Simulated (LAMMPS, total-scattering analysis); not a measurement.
# 52SiO2-37Al2O3-6BeO-2CoO-2K2O (mol %): melt, cool and scatter

The run below follows 52SiO2-37Al2O3-6BeO-2CoO-2K2O (mol %) down in temperature and asks what total scattering would show at each stop.

Method: classical molecular dynamics (LAMMPS) with the Morse and Coulomb pair potential with partial charges (Pedone, Malavasi, Menziani, Cormack and Segre, J. Phys. Chem. B 110, 11780 (2006)). Composition: Si 14.3, Al 20.4, Be 1.7, Co 0.6, K 1.0, O 62.0 atom %; 1000 atoms.

## The run

The step of 2 fs has to resolve the fastest vibration, that of the lightest atoms and stiffest bonds. The random start is relaxed with capped moves and melted at fixed volume, so that it is forgotten as far as a few ps allow. The hottest part of the cooling also runs at fixed volume, because an open network can foam at zero pressure; below that the barostat finds the density. Long-range Coulomb forces go by PPPM, as in the potential's fit.

Contents of in.lmp:

```
# melt and quench of 52SiO2-37Al2O3-6BeO-2CoO-2K2O (mol %)
units metal
atom_style charge
boundary p p p
region box block 0 23.9704 0 23.9704 0 23.9704
create_box 6 box
mass 1 28.0850   # Si
mass 2 26.9815   # Al
mass 3 9.0122   # Be
mass 4 58.9332   # Co
mass 5 39.0983   # K
mass 6 15.9990   # O
create_atoms 1 random 143 2656 NULL overlap 1.5 maxtry 2000
create_atoms 2 random 204 2663 NULL overlap 1.5 maxtry 2000
create_atoms 3 random 17 2670 NULL overlap 1.5 maxtry 2000
create_atoms 4 random 6 2677 NULL overlap 1.5 maxtry 2000
create_atoms 5 random 10 2684 NULL overlap 1.5 maxtry 2000
create_atoms 6 random 620 2691 NULL overlap 1.5 maxtry 2000
pair_style hybrid/overlay pedone 5.5 coul/long 8.0
pair_coeff * * coul/long
pair_coeff 1 6 pedone 0.340554 2.006700 2.100000 1   # Si-O
pair_coeff 2 6 pedone 0.361581 1.900442 2.164818 0.9   # Al-O
pair_coeff 3 6 pedone 0.239919 2.527420 1.815405 1   # Be-O
pair_coeff 4 6 pedone 0.012958 2.361272 2.756282 3   # Co-O
pair_coeff 5 6 pedone 0.011612 2.062605 3.305308 5   # K-O
pair_coeff 6 6 pedone 0.042395 1.379316 3.618701 22   # O-O
set type 1 charge 2.4
set type 2 charge 1.8
set type 3 charge 1.2
set type 4 charge 1.2
set type 5 charge 0.6
set type 6 charge -1.2
kspace_style pppm 1.0e-4
neigh_modify delay 0 every 1 check yes
thermo_style custom step time temp pe press density
thermo_modify norm yes
timestep 0.002
thermo 100
minimize 1e-4 1e-4 200 2000
reset_timestep 0
velocity all create 4000 2657 mom yes dist gaussian
fix lim all nve/limit 0.05
fix lan all langevin 4000 4000 0.2 2658 zero yes
thermo 500
run 1000 post no
unfix lim
unfix lan
thermo 1333
fix md all nvt temp 4000 4000 0.2
run 4000 post no
unfix md
thermo 2250
fix md all nvt temp 4000 2200 0.2
run 4500 post no
unfix md
thermo 200
fix md all npt temp 2200 1800 0.2 iso 0 0 2
run 1000 post no
unfix md
thermo 1250
fix md all npt temp 1800 1800 0.2 iso 0 0 2
run 2500 post no
unfix md
print "== production at 1800 K"
dump d all custom 200 s0.traj id type xu yu zu
dump_modify d sort id format float %.3f
thermo 100
fix md all npt temp 1800 1800 0.2 iso 0 0 2
run 4000 post no
unfix md
undump d
[... 1 more blocks of the same form, at 900 K ...]
thermo 300
fix md all npt temp 900 300 0.2 iso 0 0 2
run 1500 post no
unfix md
thermo 1250
fix md all npt temp 300 300 0.2 iso 0 0 2
run 2500 post no
unfix md
print "== production at 300 K"
dump d all custom 200 s2.traj id type xu yu zu
dump_modify d sort id format float %.3f
thermo 100
fix md all npt temp 300 300 0.2 iso 0 0 2
run 4000 post no
unfix md
undump d
```

```console
$ lmp -in in.lmp -log none -nocite
```

```text
[a thinned log: between the lines shown up to 5 are left out unmarked, longer gaps are marked]
LAMMPS (22 Jul 2025 - Update 4)
Created orthogonal box = (0 0 0) to (23.9704 23.9704 23.9704)
Created 143 atoms
Created 204 atoms
Created 17 atoms
Created 6 atoms
Created 10 atoms
Created 620 atoms
PPPM initialization ...
  G vector (1/distance) = 0.3735787
  grid = 24 24 24
  estimated relative force accuracy = 8.5829885e-05
   Step          Time           Temp          PotEng         Press         Density
         0   0              0             -0.16323417     629546.95      2.4520079
  Stopping criterion = energy tolerance
[... 17 lines left out ...]
      5000   10             3987.6169     -14.242828     -5779.5789      2.4520079
[... 8 lines left out ...]
     10000   20             2039.1441     -14.677049      9042.3829      2.6758236
[... 8 lines left out ...]
     13000   26             1803.3622     -14.750513     -226.45387      2.7319292
== production at 1800 K (one thermo line in eight is kept)
[... 6 lines left out ...]
     17000   34             1770.004      -14.761217      2747.8302      2.7730354
[... 8 lines left out ...]
     19250   38.5           929.87362     -14.899826      3092.1671      2.8613999
[... 7 lines left out ...]
== production at 900 K (one thermo line in eight is kept)
   Step          Time           Temp          PotEng         Press         Density
[... 8 lines left out ...]
     25750   51.5           862.99639     -14.908585      1808.3019      2.8502738
[... 8 lines left out ...]
     27250   54.5           371.59734     -14.989932      3442.2698      2.8956339
     29750   59.5           301.6749      -14.995856     -632.57327      2.8894388
Loop time of 12.4145 s on 1 MPI rank(s) for 2500 steps with 1000 atoms
== production at 300 K (one thermo line in eight is kept)
   Step          Time           Temp          PotEng         Press         Density
     29750   59.5           301.6749      -14.995856     -632.38844      2.8894388
     30500   61             296.75438     -14.995518      3222.4073      2.893974
     31300   62.6           303.52551     -14.996836     -740.35344      2.8778155
     32100   64.2           300.53055     -14.997499     -7219.1929      2.8756949
     32900   65.8           305.78397     -14.996117      4158.7264      2.8920251
     33700   67.4           306.69198     -14.994932      3628.0993      2.8963246
Loop time of 19.9197 s on 1 MPI rank(s) for 4000 steps with 1000 atoms
```

Run time: 2.7 min on 1 thread of Arm Neoverse V2, on a shared host, peak memory 0.1 GiB.

## Analysis

The totals are in Faber–Ziman form. Below 4 Å⁻¹ the partials are summed on the cell's own reciprocal vectors (from 0.27 Å⁻¹) and folded with a Gaussian of σ = 0.07 Å⁻¹; above it they are transforms of g(r) out to 11.5 Å, tapered over the last 40 %. X-rays take neutral-atom form factors, neutrons coherent lengths (Si 4.15071, Al 3.449, Be 7.79, Co 2.49, K 3.67, O 5.8037 fm). G(r) = 4πrρ₀[g(r) − 1] carries the resolution of a Lorch-windowed transform up to 18 Å⁻¹. The patterns are simulated, not measured. The potential has fixed partial charges and no three-body term, so angles and changes of cation coordination with composition are its weak points, and some glasses come out too dense. Each stop is averaged over 20 or 21 frames.

| T (K) | state | density (g/cm³) | first clear X-ray maximum (Å⁻¹) | its height (X-ray) | first clear neutron maximum (Å⁻¹) | its height (neutron) | Be–O (Å) | O around Be | Si–O (Å) | O on one former (%) | held | D over the elements, rough (10⁻⁹ m²/s) |
| --- | --- | --- | --- | --- | --- | --- | --- | --- | --- | --- | --- | --- |
| 1800 | viscous | 2.756 | 1.93 | 1.16 | 1.91 | 0.84 | 1.51 | 3.28 | 1.59 | 3.9 | pressure | 0.17 to 1.2 |
| 900 | rigid | 2.864 | 1.92 | 1.31 | 1.90 | 0.92 | 1.50 | 3.29 | 1.59 | 3.4 | pressure | - |
| 300 | rigid | 2.888 | 1.93 | 1.35 | 1.91 | 0.95 | 1.51 | 3.26 | 1.60 | 3.7 | pressure | - |

X-ray S(Q):

```csv
Q (Å⁻¹),1800 K,900 K,300 K
0.8,0.12,0.04,0.05
1.1,0.14,0.10,0.09
1.4,0.41,0.36,0.35
1.7,0.86,0.80,0.78
2.0,1.11,1.23,1.29
2.3,0.98,0.94,0.94
2.6,0.67,0.64,0.66
2.9,0.64,0.72,0.64
3.2,0.69,0.63,0.63
3.5,0.74,0.77,0.74
3.8,0.87,0.85,0.76
4.1,1.09,1.06,1.04
4.4,1.35,1.40,1.41
4.7,1.47,1.55,1.61
5.0,1.29,1.34,1.38
5.3,1.03,1.02,1.01
5.6,0.87,0.83,0.82
5.9,0.84,0.81,0.78
6.2,0.87,0.86,0.85
6.5,0.91,0.91,0.90
6.8,0.90,0.90,0.89
7.1,0.91,0.89,0.88
7.4,0.97,0.95,0.94
7.7,1.04,1.05,1.05
8.0,1.09,1.11,1.13
8.3,1.11,1.13,1.15
8.6,1.09,1.11,1.12
8.9,1.05,1.06,1.07
```

At 300 K the maxima of S(Q), Q in Å⁻¹ (height), are X-ray: 1.93 (1.35), 4.69 (1.61), 8.25 (1.15), 12.36 (1.09); neutron: 1.91 (0.95), 2.85 (1.41), 4.94 (1.52), 7.82 (1.17). Its shells:

```
 pair  first peak (Å)  g there  first minimum (Å)  g there                    neighbours  X-ray weight (f = Z)  neutron weight
 Be–O            1.51     10.6               2.20     0.07    3.3 O per Be, 0.1 Be per O                  0.01            0.04
 Si–O            1.60     16.1               2.04     0.00    4.0 O per Si, 0.9 Si per O                  0.20            0.17
 Al–O            1.73      8.7               2.46     0.13    4.3 O per Al, 1.4 Al per O                  0.26            0.20
 Co–O            2.06      4.4               2.58     0.27    4.2 O per Co, 0.0 Co per O                  0.02            0.00
  O–O            2.63      3.8               3.84     0.54                          11.6                  0.24            0.50
Al–Be            2.76      3.6               3.30     0.21  0.2 Be per Al, 2.9 Al per Be                  0.00            0.01
 Be–K            2.78      2.2               3.84     0.68    0.3 K per Be, 0.5 Be per K                  0.00            0.00
Be–Co            2.83     14.2               3.62     3.13     no clear end of the shell                  0.00            0.00
  K–O            2.83      1.9               3.44     0.79      7.2 O per K, 0.1 K per O                  0.02            0.01
Si–Be            2.89      4.8               3.34     0.31  0.2 Be per Si, 1.9 Si per Be                  0.00            0.01
```

Bonded neighbours (only these pairs count: cutoffs Si–O 2.04 Å, Al–O 2.46 Å, Be–O 2.2 Å, Co–O 2.58 Å, K–O 3.44 Å): Si: 4 100 %; Al: 4 70 %, 5 26 %, 6 3.2 %; Be: 3 75 %, 4 25 %; Co: 4 79 %, 5 21 %; K: 5 5.0 %, 6 25 %, 7 35 %, 8 18 %, 9 10 %, 10 7.5 %. For Co–O and K–O g doesn't fall to zero at the cutoff, so those shares hang on where it is put. Oxygen by network formers bound (Si, B, P, Ge and Al count): one 3.7 %, two 59 %, three or more 37 %. O–Si–O peak at 110°, O–Al–O peak at 104° and Al–O–Al peak at 118°. These counts come from 4 frames.

**Reading.** From 1800 to 300 K the sample goes from a slowly flowing liquid to rigid on the time of the run, and the density goes from 2.756 to 2.888 g/cm³. The first Be–O shell holds 3.3 O at 1.51 Å, and g falls to nearly zero behind it. The first Si–O shell holds 4.0 O at 1.60 Å, and g falls to nearly zero behind it. Anions around each cation, with the position of the first peak: K 7.2 (K–O 2.83 Å, to 3.44 Å, a soft count), Co 4.2 (Co–O 2.06 Å, to 2.58 Å), Al 4.3 (Al–O 1.73 Å, to 2.46 Å) and Si 4.0 (Si–O 1.60 Å, to 2.04 Å). The weights that differ most between the probes (X-ray, neutron): O–O 0.24 and 0.50, Si–Al 0.11 and 0.03 and Al–O 0.26 and 0.20. At 2.85 Å⁻¹ neutrons show a peak (1.41) where X-rays give 0.66: term by term, w(S − 1) with f = Z as a rough X-ray weight: O–O +1.36 against +0.66, Al–O -0.53 against -0.70 and Si–Al +0.04 against +0.14 (neutron against X-ray). The first neutron maximum, at 1.91 Å⁻¹, has Q r₁ = 3.2, far below the 7.7 of dense packing: it marks order on a period of 3.3 Å, between structural units. The quench is many orders of magnitude faster than melt spinning, so the glass is little relaxed.

[Logs are printed without paths, hosts, clocks, repeated set-up lines and the standing remarks that a program may print on its own settings, such as how far it seeks lower states.]
